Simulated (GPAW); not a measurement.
# TiO2 (model structure): what the settings do to the optical spectrum, part 2 of 2

Settings are changed, step by step, from a base run on TiO2 (model structure). The structure is a model built here, which may or may not match a known phase. The cell given below was relaxed beforehand with the unnamed code.

GPAW 26.7.0; DFT, PBE, plane-wave PAW (GPAW data sets), scalar-relativistic, RPA, optical limit.

So far. Step 2 (Ground state): There is a gap, 2.76 eV on this mesh (points off the mesh can give less), so no carriers' term is needed. Step 5 (Fewer bands): The static polarisability goes from 1.94 to 1.81 Å.

**7. Scissors of 0.5 eV**

A scissors shift moves all empty bands up rigidly, as a cheap stand-in for the quasiparticle correction.

Contents of df.py:

```python
from gpaw.response.df import DielectricFunction

df = DielectricFunction('full.gpw', frequencies={'type': 'nonlinear', 'domega0': 0.03, 'omega2': 8},
                        ecut=50,
                        eta=0.05,
                        nbands=31,
                        truncation='2D',
                        eshift=0.5,
                        txt='df.txt')
for direction in ['x']:
    df.get_polarizability(xc='RPA', direction=direction, filename=f'df_{direction}.csv')
```

The run is started by

```bash
$ OMP_NUM_THREADS=1 python df.py
```

Numbers of over 12 decimals in the logs are rounded to 6 here.

The log of the run:

```text
Using integrator: PointIntegrator
NonLinearFrequencyDescriptor(from 0.000 to 78.754 eV, 518 points)
Nonperiodic BCs:  [False False  True]
Using integrator: PointIntegrator
NonLinearFrequencyDescriptor(from 0.000 to 78.754 eV, 518 points)
Nonperiodic BCs:  [False False  True]

Calculating chi0 body with:
    Ground state adapter containing:
    Number of spins: 1
    Number of kpoints: 576
    Number of irreducible kpoints: 61
    Number of completely occupied states: 12
    Number of partially occupied states: 12

    Linear response parametrization:
    q_c: [0.0, 0.0, 0.0]
[...]
Calculating chi0 optical extensions with:
    Ground state adapter containing:
    Number of spins: 1
    Number of kpoints: 576
    Number of irreducible kpoints: 61
    Number of completely occupied states: 12
    Number of partially occupied states: 12

    Linear response parametrization:
    Number of frequency points: 518
    Planewave cutoff: 50.0
    Number of bands: 31
    Number of planewaves: 123
    Broadening (eta): 0.05
Integrating chi0 head and wings.

Symmetries of q_c:
    Direct symmetries (Uq -> q): 12
    Indirect symmetries (TUq -> q): 0
In total 12 allowed symmetries.

61 groups of equivalent kpoints. 89.409722% reduction.

Integral kind: spectral function wings
```

This step gave:

* static polarisability along x: 1.775 Å

The absorbance of the free sheet has structure finer than the step of the table below, so its rows give means over 0.25 eV, whole bins alone (the curve runs from 0 to 11.6 eV). Peaks (eV: height): base run 3.679: 6.05, 4.425: 10.7, 5.515: 8.87, 6.073: 13.5, 7.153: 15.6, 8.026: 13.2, 9.752: 7.04; scissors of 0.5 eV 4.156: 6.85, 4.934: 11.6, 6.021: 9.62, 6.548: 14.5, 7.670: 16.9, 8.516: 14.1, 10.235: 7.52.

The runs together. The absorbance of the free sheet by photon energy; means over each step:

```
photon energy (eV)  base run (%)  scissors of 0.5 eV (%)
              0.50       0.00128                  9.1e-4
              0.75       0.00295                 0.00209
              1.00       0.00553                 0.00386
              1.25       0.00930                 0.00636
              1.50        0.0148                 0.00981
              1.75        0.0230                  0.0146
              2.00        0.0360                  0.0214
              2.25        0.0587                  0.0313
              2.50         0.108                  0.0466
              2.75         0.357                  0.0734
              3.00          2.02                   0.132
              3.25          3.55                   0.422
              3.50          4.14                    2.35
              3.75          5.24                    4.08
              4.00          4.13                    4.70
              4.25          7.38                    5.91
              4.50          9.68                    4.63
              4.75          6.66                    8.18
              5.00          7.05                    10.6
              5.25          6.03                    7.29
              5.50          7.98                    7.70
              5.75          5.73                    6.59
              6.00          10.7                    8.65
              6.25          11.5                    6.19
              6.50          12.0                    11.4
              6.75          12.3                    12.4
              7.00          14.3                    12.9
              7.25          14.3                    13.1
              7.50          9.71                    15.1
              7.75          8.71                    15.1
              8.00          11.6                    10.3
              8.25          5.71                    9.22
              8.50          4.50                    12.2
              8.75          5.29                    6.03
              9.00          3.94                    4.76
              9.25          3.42                    5.57
              9.50          3.53                    4.15
              9.75          5.85                    3.59
             10.00          3.33                    3.75
             10.25          2.24                    6.12
             10.50          1.50                    3.46
             10.75          1.12                    2.35
             11.00          1.09                    1.58
             11.25         0.831                    1.17
             11.50          1.11                    1.14
```

The static polarisability goes from 1.94 to 1.77 Å.

**8. The ladder**

Missteps, static runs and runs along another axis are left out of this table.

Results by setting:

| no. | run | static polarisability along x (Å) |
| --- | --- | --- |
| 1 | dielectric function, RPA | 1.936 |
| 2 | fewer bands | 1.806 |
| 3 | scissors of 0.5 eV | 1.775 |

**9. Results**

- static polarisability along x: 1.94 Å

**Reading.** The static polarisability moves most in “scissors of 0.5 eV” (-8 %) and “fewer bands” (-7 %). On the mesh the gap is 2.72 eV and the least direct gap 2.91 eV, so on this mesh the band edges lie at different points. Across the runs of step 8 the static polarisability along x runs from 1.77 Å (scissors of 0.5 eV) to 1.94 Å (dielectric function, RPA). Excitons and phonon-assisted transitions are missing; PBE gaps are as a rule too small, which pulls the onset down and the polarisability up. The curves end at 12 eV, about where the summed bands run out. GPAW gives the polarisability directly, with the Coulomb interaction cut off across the sheet. In this version of GPAW the matrix elements of the optical limit are incomplete, which can lower ε − 1 by up to a tenth where first-row anions or d states rule, and shift it by more in d metals. In the base run the sum runs over mesh points 0.10 Å⁻¹ apart with no interpolation, so peaks are partly noise of the mesh and static values carry its error.

[Machine, clock and banner lines and Python warnings are left out of the logs.]

[Logs are printed without paths, hosts, clocks, repeated set-up lines and the standing remarks that a program may print on its own settings, such as how far it seeks lower states.]

[Hosts, paths, dates, database ids (printed as entryN), source tags and the programs' standing remarks are cut or masked in the printed files.]
